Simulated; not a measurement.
# Monolayer Zn3In2S6: surface electronic structure, part 2 of 4

How far below the vacuum do the levels of monolayer Zn3In2S6 lie, and where along the normal do they sit? Spin–orbit coupling is left out of the bands unless a step names it.

DFT, LDA, plane-wave PAW, default files, scalar-relativistic.

So far. Step 2 (The crystal that the slab is cut from): The DOS rests on a finite mesh, so a small value at the Fermi level is uncertain. At the Fermi level the DOS is 0.82 states/eV a cell, and on the broadened curves S 3p holds 76 % of the total there.

## Step 3: Relaxation

System of this step: Zn3In2S6. The cell holds 11 atoms: 6 S, 3 Zn and 2 In. Its edges and angles: a = 3.870 Å, b = 3.870 Å, c = 30.804 Å, α = 90.0°, β = 90.0°, γ = 120.0°. It derives from Zn3In2S6. How the cell was made: sheets cut from a layered crystal; 1 sheet. Regions: L1, 1 atom (1 S); L2, 1 atom (1 Zn); L3, 1 atom (1 S); mid, 1 atom (1 In); rest, 7 atoms (2 Zn, 4 S and 1 In). Vacuum lies along c.

The cut or typed positions aren't at rest, and spectra shift with geometry, so the relaxation comes first. A dipole correction cancels the field between unlike faces. A dispersion term is on. Its parameters are those fitted for PBE, a rough choice beside LDA, which binds strongly by itself.

The input, input.yaml:

```yaml
crystal:
  lattice:
    - [3.87, 0.0, 0.0]
    - [-1.935, 3.351518313, 0.0]
    - [0.0, 0.0, 30.80418]
  atoms:
    - { symbol: S, position: [0.666666667, 0.333333333, 0.756526549] }
    - { symbol: Zn, position: [0.333333333, 0.666666667, 0.732107136] }
    - { symbol: S, position: [0.333333333, 0.666666667, 0.652099812] }
    - { symbol: Zn, position: [0.666666667, 0.333333333, 0.623569593] }
    - { symbol: S, position: [0.666666667, 0.333333333, 0.546691391] }
    - { symbol: In, position: [0.0, 0.0, 0.499202381] }
    - { symbol: S, position: [0.333333333, 0.666666667, 0.453676741] }
    - { symbol: Zn, position: [0.333333333, 0.666666667, 0.378148355] }
    - { symbol: S, position: [0.666666667, 0.333333333, 0.355262825] }
    - { symbol: In, position: [0.666666667, 0.333333333, 0.274764659] }
    - { symbol: S, position: [0.333333333, 0.666666667, 0.243473451] }
kpoints:
  mp_grid: { grid: [6, 6, 1] }
scf:
  occupations: { method: fermi_dirac, width: 0.02 }
  n_extra_bands: 10
hamiltonian:
  xc: lda
  pseudopotentials: { kind: paw }
  dispersion: d3bj
output:
  forces: true
  write_potential: true
  volumetric_format: []
efield:
  axis: 3
  dipole_correction: true
relax:
  f_tol: 0.03
  max_steps: 45
```

Command:

```console
> dft run input.yaml --threads 2 --pin off --max-ram 6144MiB --backend cpu --events-out ev --progress --plain --runs-dir out
```

Numbers of over 12 decimals in the logs are rounded to 6 here.

Output:

```text
Warning: the engine holds no damping parameters fitted to this dispersion correction and functional, so the run takes those fitted to pbe (hamiltonian.dispersion, under Limitations)
[...]
Crystal: 11 atoms, lattice volume = 399.542 Å³
Basis set: ecut = 420 eV, 7891 PW (Γ)
Bands: 59, of which v1, the nominal top of the filled ones, is band 49 counted from 1 (48 counted from 0)
Symmetry: 6 space group operations
[...]
k-points: 7 of 36 (time reversal used)
[...]
SCF iter   1: F=—  HF=-25879.309457 eV  |F-HF|=—  |Δ(HF+E_count)|=         —  Δρ=6.42e-3  dr2=3.49e0  ethr=1.77e-3  p=-0.214 e·Å  D=-9.68e-2 V/Å  ΔV_dip=2.98 eV  dr2_dipole=3.54e0  V_vac-E_F(+/−)=6.80/3.81 eV  ⟨swp⟩=10.7  Hψ=2068  notcnv=0  defer=2
efield: sawtooth ramp at fractional position 0.9500 (placed from the atoms, in the widest stretch of the axis that holds none; the zero of the levels goes with the place), width 0.1000; the density the first Hamiltonian is built on has a dipole p = -0.214 e·Å; the dipole correction subtracts the counter field D = -9.68e-2 V/Å, which shifts the + side's vacuum level by +2.98 eV against the − side's; the planar-averaged density in the ramp window peaks in size at 4.1e-5 e/Å³
[...]
SCF iter   2: F=—  HF=-25879.247628 eV  |F-HF|=—  |Δ(HF+E_count)|=   6.18e-2  Δρ=5.09e-3  dr2=3.14e0  ethr=1.77e-3  p=-0.269 e·Å  D=-1.22e-1 V/Å  ΔV_dip=3.75 eV  dr2_dipole=3.17e0  V_vac-E_F(+/−)=7.43/3.68 eV  ⟨swp⟩=2.7  Hψ=657  notcnv=0  defer=28
[...]
SCF iter  11: F=-25879.178498 eV  HF=-25879.178499 eV  |F-HF|=1.39e-6  |Δ(HF+E_count)|=   6.42e-7  Δρ=2.13e-5  dr2=2.45e-6  ethr=2.30e-8  p=-0.251 e·Å  D=-1.14e-1 V/Å  ΔV_dip=3.51 eV  dr2_dipole=6.49e-9  V_vac-E_F(+/−)=7.37/3.86 eV  ⟨swp⟩=11.9  Hψ=4114  notcnv=0
SCF 1 converged in 11 iterations: F = -25879.178498 eV  dr2 = 2.45e-6
[...]
relax step   1: F+E_penalty+E_count = -25879.17849771 eV  Δ(F+E_penalty+E_count) = +0.000e0 eV  max|allowed force component| = 9.732e-1 eV/Å  Δτ_max = 0.0000 Å  (11 SCF iters, dr2 threshold 2.25e-5 eV, accepted)
[...]
iter 1 solved again at ethr=1.70e-4 eV; its pass at ethr=3.10e-3 eV (dr2=1.66e-1 eV) is discarded
SCF iter   1: F=—  HF=-25879.551041 eV  |F-HF|=—  |Δ(HF+E_count)|=         —  Δρ=5.90e-3  dr2=1.65e-1  ethr=1.70e-4  p=-0.251 e·Å  D=-1.14e-1 V/Å  ΔV_dip=3.51 eV  dr2_dipole=3.58e-3  V_vac-E_F(+/−)=7.43/3.92 eV  ⟨swp⟩=2.0  Hψ=1768  notcnv=0  defer=30
efield: sawtooth ramp at fractional position 0.9500 (handed on by an earlier solve), width 0.1000; the density the first Hamiltonian is built on has a dipole p = -0.251 e·Å; the dipole correction subtracts the counter field D = -1.14e-1 V/Å, which shifts the + side's vacuum level by +3.51 eV against the − side's; the planar-averaged density in the ramp window peaks in size at 1.9e-6 e/Å³
[...]
SCF iter   2: F=—  HF=-25879.518211 eV  |F-HF|=—  |Δ(HF+E_count)|=   3.28e-2  Δρ=2.14e-3  dr2=4.76e-2  ethr=1.69e-4  p=-0.248 e·Å  D=-1.12e-1 V/Å  ΔV_dip=3.45 eV  dr2_dipole=5.60e-3  V_vac-E_F(+/−)=7.38/3.93 eV  ⟨swp⟩=3.1  Hψ=760  notcnv=0  defer=30
[...]
SCF iter   8: F=-25879.505538 eV  HF=-25879.505546 eV  |F-HF|=8.69e-6  |Δ(HF+E_count)|=   1.67e-5  Δρ=3.88e-5  dr2=1.56e-5  ethr=6.04e-8  p=-0.244 e·Å  D=-1.10e-1 V/Å  ΔV_dip=3.40 eV  dr2_dipole=8.79e-8  V_vac-E_F(+/−)=7.36/3.96 eV  ⟨swp⟩=12.3  Hψ=4460  notcnv=0
SCF 2 converged in 8 iterations: F = -25879.505538 eV  dr2 = 1.56e-5
relax step   2: F+E_penalty+E_count = -25879.50553759 eV  Δ(F+E_penalty+E_count) = -3.270e-1 eV  max|allowed force component| = 6.872e-1 eV/Å  Δτ_max = 0.1948 Å  (8 SCF iters, dr2 threshold 5.92e-5 eV, accepted)
SCF iter   1: F=—  HF=-25879.705411 eV  |F-HF|=—  |Δ(HF+E_count)|=         —  Δρ=4.51e-3  dr2=4.30e-1  ethr=1.11e-3  p=-0.244 e·Å  D=-1.10e-1 V/Å  ΔV_dip=3.40 eV  dr2_dipole=3.51e-1  V_vac-E_F(+/−)=7.38/3.98 eV  ⟨swp⟩=5.4  Hψ=1297  notcnv=0  defer=13
[...]
SCF iter   9: F=-25879.684023 eV  HF=-25879.684050 eV  |F-HF|=2.70e-5  |Δ(HF+E_count)|=   9.30e-8  Δρ=3.19e-5  dr2=2.24e-5  ethr=3.01e-8  p=-0.236 e·Å  D=-1.07e-1 V/Å  ΔV_dip=3.30 eV  dr2_dipole=6.21e-6  V_vac-E_F(+/−)=7.27/3.97 eV  ⟨swp⟩=11.9  Hψ=4285  notcnv=0
SCF 3 converged in 9 iterations: F = -25879.684023 eV  dr2 = 2.24e-5
relax step   3: F+E_penalty+E_count = -25879.68402270 eV  Δ(F+E_penalty+E_count) = -1.785e-1 eV  max|allowed force component| = 3.419e-1 eV/Å  Δτ_max = 0.1948 Å  (9 SCF iters, dr2 threshold 2.95e-5 eV, accepted)
[...]
relax step   4: F+E_penalty+E_count = -25879.76028035 eV  Δ(F+E_penalty+E_count) = -7.626e-2 eV  max|allowed force component| = 1.491e-1 eV/Å  Δτ_max = 0.1945 Å  (7 SCF iters, dr2 threshold 2.89e-5 eV, accepted)
[...]
relax step   5: F+E_penalty+E_count = -25879.77038048 eV  Δ(F+E_penalty+E_count) = -1.010e-2 eV  max|allowed force component| = 2.342e-1 eV/Å  Δτ_max = 0.2000 Å  (12 SCF iters, dr2 threshold 4.22e-6 eV, accepted)
[...]
relax step   6: F+E_penalty+E_count = -25879.78128444 eV  Δ(F+E_penalty+E_count) = -1.090e-2 eV  max|allowed force component| = 3.945e-2 eV/Å  Δτ_max = 0.0489 Å  (10 SCF iters, dr2 threshold 1.04e-5 eV, accepted)
SCF iter   1: F=—  HF=-25879.781586 eV  |F-HF|=—  |Δ(HF+E_count)|=         —  Δρ=3.09e-4  dr2=4.38e-3  ethr=1.11e-5  p=-0.222 e·Å  D=-1.00e-1 V/Å  ΔV_dip=3.09 eV  dr2_dipole=4.28e-3  V_vac-E_F(+/−)=6.99/3.90 eV  ⟨swp⟩=3.3  Hψ=929  notcnv=0  defer=20
[...]
SCF iter  10: F=-25879.781581 eV  HF=-25879.781581 eV  |F-HF|=6.04e-8  |Δ(HF+E_count)|=   2.75e-8  Δρ=3.86e-6  dr2=6.96e-8  ethr=1.02e-10  p=-0.224 e·Å  D=-1.01e-1 V/Å  ΔV_dip=3.12 eV  dr2_dipole=9.82e-9  V_vac-E_F(+/−)=7.01/3.90 eV  ⟨swp⟩=10.0  Hψ=3257  notcnv=0
SCF 7 converged in 10 iterations: F = -25879.781581 eV  dr2 = 6.96e-8
relax step   7: F+E_penalty+E_count = -25879.78158064 eV  Δ(F+E_penalty+E_count) = -2.962e-4 eV  max|allowed force component| = 9.447e-3 eV/Å  Δτ_max = 0.0110 Å  (10 SCF iters, accepted)
NSCF: frozen V_eff on 7 k-points
the band table was solved once a step of the walk had ended and its energy, with any forces and stress, was formed, with the checks that follow a solve (2340 applications of the Hamiltonian). They found nothing against the state; the energy, forces and stress were not computed again (output.eigenvalues in the input reference)
WARN: The output density's exchange-correlation potential varies sharply where the density is thin. Do not read a vacuum level from v_tot or v_xc, or from such a field of the output density. On a cell that repeats whose density bears no net charge and no dipole along the vacuum's axis use v_es (v_loc + v_h of the components); under efield.dipole_correction with no amplitude use v_es + v_field, which holds any externa [...]
SCF converged after 10 iterations
Free energy (F): -25879.781581 eV
[...]
Internal energy: -25879.772092 eV  (E = F + TS)
E sigma→0 (E₀):  -25879.776836 eV
Entropy (-TS):   -0.009488 eV (-0.863 meV/atom)
Fermi energy:    1.882305 eV
Dipole field:    D = -0.101321 V/Å  (p = -0.223717 e·Å, saw-weighted, corrected)
Work function:   Φ+ = 7.0152 eV   Φ− = 3.8941 eV
Levels:          The Fermi level and band energies are counted from a zero that moves with the ramp; work functions are not
[...]
--- Forces (eV/Å), atoms counted from 1 ---
  atom   1  S      0.00000000     0.00000000    -0.00944104
  atom   2  Zn     0.00000000    -0.00000000    -0.00373678
  atom   3  S      0.00000000    -0.00000000     0.00674421
  atom   4  Zn    -0.00000000     0.00000000     0.00315624
  atom   5  S      0.00000000    -0.00000000     0.00123501
  atom   6  In     0.00000000     0.00000000     0.00654075
  atom   7  S      0.00000000     0.00000000    -0.00299371
  atom   8  Zn     0.00000000    -0.00000000    -0.00033211
  atom   9  S      0.00000000     0.00000000    -0.00045069
  atom  10  In    -0.00000000    -0.00000000    -0.00170788
  atom  11  S      0.00000000    -0.00000000     0.00105580
  max |Σ_I F_I| component: 6.98e-5 eV/Å
--- Band table (eV; the first three rows and the last of 7) ---
  k-point 0: bands = [... 45 lower, 0.9611, 0.9640, 1.5562, 2.0613, 2.0613, 2.1325, 3.1941, 3.9764, ... 6 higher]
  k-point 1: bands = [... 45 lower, 0.6487, 0.9106, 1.6981, 1.8214, 1.8960, 3.0529, 3.6314, 4.1544, ... 6 higher]
  k-point 2: bands = [... 45 lower, 0.3803, 0.4488, 1.0713, 1.7376, 2.1062, 2.6894, 3.3658, 3.7572, ... 6 higher]
  k-point 6: bands = [... 45 lower, -0.6151, -0.1980, 0.5442, 1.7458, 2.8367, 3.1052, 4.0357, 4.5836, ... 6 higher]
--- Relaxed structure (7 steps of the walk, 7 accepted, 0 SCFs on fresh bases) ---
  F+E_penalty+E_count = -25879.78158064 eV   max|allowed force component| = 9.447e-3 eV/Å
  atoms:
    - { symbol: S, position: [0.666667, 0.333333, 0.732737] }
    - { symbol: Zn, position: [0.333333, 0.666667, 0.717100] }
    - { symbol: S, position: [0.333333, 0.666667, 0.638915] }
    - { symbol: Zn, position: [0.666667, 0.333333, 0.624440] }
    - { symbol: S, position: [0.666667, 0.333333, 0.547052] }
    - { symbol: In, position: [0, 0, 0.506644] }
    - { symbol: S, position: [0.333333, 0.666667, 0.460312] }
    - { symbol: Zn, position: [0.333333, 0.666667, 0.389204] }
    - { symbol: S, position: [0.666667, 0.333333, 0.364286] }
    - { symbol: In, position: [0.666667, 0.333333, 0.284563] }
    - { symbol: S, position: [0.333333, 0.666667, 0.250272] }
```

Elapsed: 55 s, on 2 threads of Arm Neoverse V2, shared host; peak memory 0.67 GiB.

The steps of the relaxation:

```tsv
step	energy less that of the first step (eV)	largest force component (eV/Å)
1	0.0000	0.9732
2	-0.3270	0.6872
3	-0.5055	0.3419
4	-0.5818	0.1491
5	-0.5919	0.2342
6	-0.6028	0.0394
7	-0.6031	0.0094
```

Forces are held to the 6 operations that the run works with; a distortion that breaks them can't arise in this run.

The atoms that moved most (Å):

```tsv
atom	dx	dy	dz	length
S1	0.000	0.000	-0.733	0.733
Zn2	0.000	0.000	-0.462	0.462
S3	0.000	0.000	-0.406	0.406
Zn8	0.000	0.000	0.341	0.341
In10	0.000	0.000	0.302	0.302
S9	0.000	0.000	0.278	0.278
In6	0.000	0.000	0.229	0.229
S11	0.000	0.000	0.209	0.209
```

This step gave:

```
free energy               : -25879.7816 eV
energy at zero smearing   : -25879.7768 eV
smearing term TS          : 0.009488 eV
Fermi energy              : 1.882 eV
work function, upper face : 7.014 eV
work function, lower face : 3.895 eV
```

Moves this large partly reflect the lattice, which isn't this functional's own: the parent crystal stands at -4.1 GPa.

## Step 4: Bands by layer

The main run: bands along the zone's path, the projected DOS and the planar potential.

The input, input.yaml:

```yaml
crystal:
  lattice:
    - [3.8700000002, 0.0, 0.0]
    - [-1.9350000001, 3.3515183128, 0.0]
    - [0.0, 0.0, 30.80418]
  atoms:
    - { symbol: S, position: [0.6666666667, 0.3333333333, 0.732737274] }
    - { symbol: Zn, position: [0.3333333333, 0.6666666667, 0.7170996132] }
    - { symbol: S, position: [0.3333333333, 0.6666666667, 0.638914994] }
    - { symbol: Zn, position: [0.6666666667, 0.3333333333, 0.6244396963] }
    - { symbol: S, position: [0.6666666667, 0.3333333333, 0.5470516045] }
    - { symbol: In, position: [0.0, 0.0, 0.5066435261] }
    - { symbol: S, position: [0.3333333333, 0.6666666667, 0.4603119045] }
    - { symbol: Zn, position: [0.3333333333, 0.6666666667, 0.3892035142] }
    - { symbol: S, position: [0.6666666667, 0.3333333333, 0.3642858737] }
    - { symbol: In, position: [0.6666666667, 0.3333333333, 0.2845627172] }
    - { symbol: S, position: [0.3333333333, 0.6666666667, 0.2502721754] }
kpoints:
  mp_grid: { grid: [12, 12, 1] }
scf:
  occupations: { method: fermi_dirac, width: 0.02 }
  n_extra_bands: 14
hamiltonian:
  xc: lda
  pseudopotentials: { kind: paw }
output:
  forces: true
  write_potential: true
  volumetric_format: []
  efg: { contact_densities: true }
  dos:
    projected: true
    de: 0.05
    e_range: [-30, 12]
    method: { smearing: { sigma: 0.12, scheme: gaussian } }
  eigenstates:
    kpoints:
      - [0.33333333, 0.33333333, 0.0]
      - [0.3125, 0.3125, 0.0]
      - [0.29166667, 0.29166667, 0.0]
      - [0.27083333, 0.27083333, 0.0]
      - [0.25, 0.25, 0.0]
      - [0.22916667, 0.22916667, 0.0]
      # [... 30 more points ...]
      - [0.375, 0.25, 0.0]
      - [0.35416667, 0.29166667, 0.0]
    e_range: [-8.0, 6.0]
    unfold:
      supercell_matrix: [[1, 0, 0], [0, 1, 0], [0, 0, 1]]
      layers:
        axis: 3
        edges: [0.12042, 0.317376, 0.436773, 0.546236, 0.678006, 0.862589]
efield:
  axis: 3
  dipole_correction: true
```

Output:

```text
[...]
Crystal: 11 atoms, lattice volume = 399.542 Å³
Basis set: ecut = 420 eV, 7891 PW (Γ)
Bands: 63, of which v1, the nominal top of the filled ones, is band 49 counted from 1 (48 counted from 0)
Symmetry: 6 space group operations
[...]
k-points: 19 of 144 (time reversal used)
[...]
SCF iter   1: F=—  HF=-25876.905694 eV  |F-HF|=—  |Δ(HF+E_count)|=         —  Δρ=6.38e-3  dr2=3.50e0  ethr=1.77e-3  p=-0.145 e·Å  D=-6.57e-2 V/Å  ΔV_dip=2.02 eV  dr2_dipole=3.12e0  V_vac-E_F(+/−)=6.64/4.61 eV  ⟨swp⟩=10.3  Hψ=6420  notcnv=0  defer=34
[...]
SCF iter  17: F=-25876.677990 eV  HF=-25876.677990 eV  |F-HF|=5.44e-8  |Δ(HF+E_count)|=   1.58e-9  Δρ=3.54e-6  dr2=7.32e-8  ethr=1.02e-10  p=-0.225 e·Å  D=-1.02e-1 V/Å  ΔV_dip=3.14 eV  dr2_dipole=2.33e-8  V_vac-E_F(+/−)=7.02/3.88 eV  ⟨swp⟩=23.0  Hψ=11273  notcnv=0
SCF 1 converged in 17 iterations: F = -25876.677990 eV  dr2 = 7.32e-8
[...]
efield: sawtooth ramp at fractional position 0.9415 (kept from the solve that this one continues, or follows in the run), width 0.1000; the density the first Hamiltonian is built on has a dipole p = -0.225 e·Å; the dipole correction subtracts the counter field D = -1.02e-1 V/Å, which shifts the + side's vacuum level by +3.14 eV against the − side's; the planar-averaged density in the ramp window peaks in size at 3.0e-6 e/Å³
[...]
SCF converged after 17 iterations
Free energy (F): -25876.677990 eV
[...]
Internal energy: -25876.670543 eV  (E = F + TS)
E sigma→0 (E₀):  -25876.674267 eV
Entropy (-TS):   -0.007447 eV (-0.677 meV/atom)
Fermi energy:    1.915731 eV
Dipole field:    D = -0.102102 V/Å  (p = -0.225441 e·Å, saw-weighted, corrected)
Work function:   Φ+ = 7.0262 eV   Φ− = 3.8811 eV
[...]
--- Forces (eV/Å), atoms counted from 1 ---
  atom   1  S      0.00000000     0.00000000     0.09114508
  atom   2  Zn    -0.00000000    -0.00000000     0.07914163
  atom   3  S      0.00000000    -0.00000000     0.02510549
  atom   4  Zn     0.00000000     0.00000000     0.03082043
  atom   5  S      0.00000000    -0.00000000    -0.01759663
  atom   6  In     0.00000000     0.00000000     0.01086557
  atom   7  S      0.00000000     0.00000000    -0.00103759
  atom   8  Zn     0.00000000    -0.00000000    -0.01600020
  atom   9  S     -0.00000000     0.00000000    -0.03605822
  atom  10  In    -0.00000000     0.00000000    -0.10386993
  atom  11  S      0.00000000    -0.00000000    -0.06240955
  max |Σ_I F_I| component: 1.06e-4 eV/Å
[...]
atom   1  S  V_zz =    -9.683148   η = 0.0000   by run symmetry: allowed
            electrostatic potential = -1629.647553 V   contact ρ = 19603.148734 e/Å³
  atom   2  Zn V_zz =    +4.004877   η = 0.0000   by run symmetry: allowed
            electrostatic potential = -3937.659317 V   contact ρ = 165743.869859 e/Å³
  atom   3  S  V_zz =    -4.136912   η = 0.0000   by run symmetry: allowed
            electrostatic potential = -1628.752796 V   contact ρ = 19602.292585 e/Å³
  atom   4  Zn V_zz =    +4.949079   η = 0.0000   by run symmetry: allowed
            electrostatic potential = -3936.902712 V   contact ρ = 165742.734983 e/Å³
  atom   5  S  V_zz =    -2.671419   η = 0.0000   by run symmetry: allowed
            electrostatic potential = -1628.117835 V   contact ρ = 19605.468946 e/Å³
  atom   6  In V_zz =    +4.266279   η = 0.0000   by run symmetry: allowed
            electrostatic potential = -7929.479631 V   contact ρ = 1128428.891186 e/Å³
  atom   7  S  V_zz =    +4.283194   η = 0.0000   by run symmetry: allowed
            electrostatic potential = -1627.925350 V   contact ρ = 19604.571160 e/Å³
  atom   8  Zn V_zz =    -4.909037   η = 0.0000   by run symmetry: allowed
            electrostatic potential = -3935.053598 V   contact ρ = 165744.269863 e/Å³
  atom   9  S  V_zz =    +4.070530   η = 0.0000   by run symmetry: allowed
            electrostatic potential = -1626.317078 V   contact ρ = 19604.108475 e/Å³
  atom  10  In V_zz =    -3.993938   η = 0.0000   by run symmetry: allowed
            electrostatic potential = -7928.081140 V   contact ρ = 1128460.646704 e/Å³
  atom  11  S  V_zz =    -6.831211   η = 0.0000   by run symmetry: allowed
            electrostatic potential = -1626.540908 V   contact ρ = 19608.498593 e/Å³
--- Band table (eV; the first three rows and the last of 19) ---
  k-point 0: bands = [... 45 lower, 0.9931, 0.9931, 1.5866, 2.0996, 2.0996, 2.1460, 3.2154, 4.0001, ... 10 higher]
  k-point 1: bands = [... 45 lower, 0.8965, 1.3383, 1.6199, 1.8292, 1.9980, 2.4758, 3.4296, 4.3349, ... 10 higher]
  k-point 2: bands = [... 45 lower, 0.6784, 0.9476, 1.7362, 1.8492, 1.9181, 3.0634, 3.6489, 4.1662, ... 10 higher]
  k-point 18: bands = [... 45 lower, -0.5779, -0.1740, 0.5786, 1.7853, 2.8465, 3.1161, 4.0535, 4.5951, ... 10 higher]
```

Run time: 93 s. Hardware: 2 threads; peak memory 1.1 GiB; 3.1 min of CPU time.

This step gave:

```yaml
free_energy: -25876.6780 eV
energy_at_zero_smearing: -25876.6743 eV
smearing_term_ts: 0.007447 eV
fermi_energy: 1.916 eV
dos_at_the_fermi_level: 6.000 states/eV/cell
work_function_upper_face: 7.024 eV
work_function_lower_face: 3.883 eV
```

(Continued in part 3 of 4.)

[Logs are printed without paths, hosts, clocks, repeated set-up lines and the standing remarks that a program may print on its own settings, such as how far it seeks lower states.]

[Hosts, paths, dates, database ids (printed as entryN), source tags and the programs' standing remarks are cut or masked in the printed files.]

[Maps of the electrostatic potential energy from the program leave out the sawtooth potential of an applied field or a dipole correction, so their vacuum need not be flat; work functions include it.]
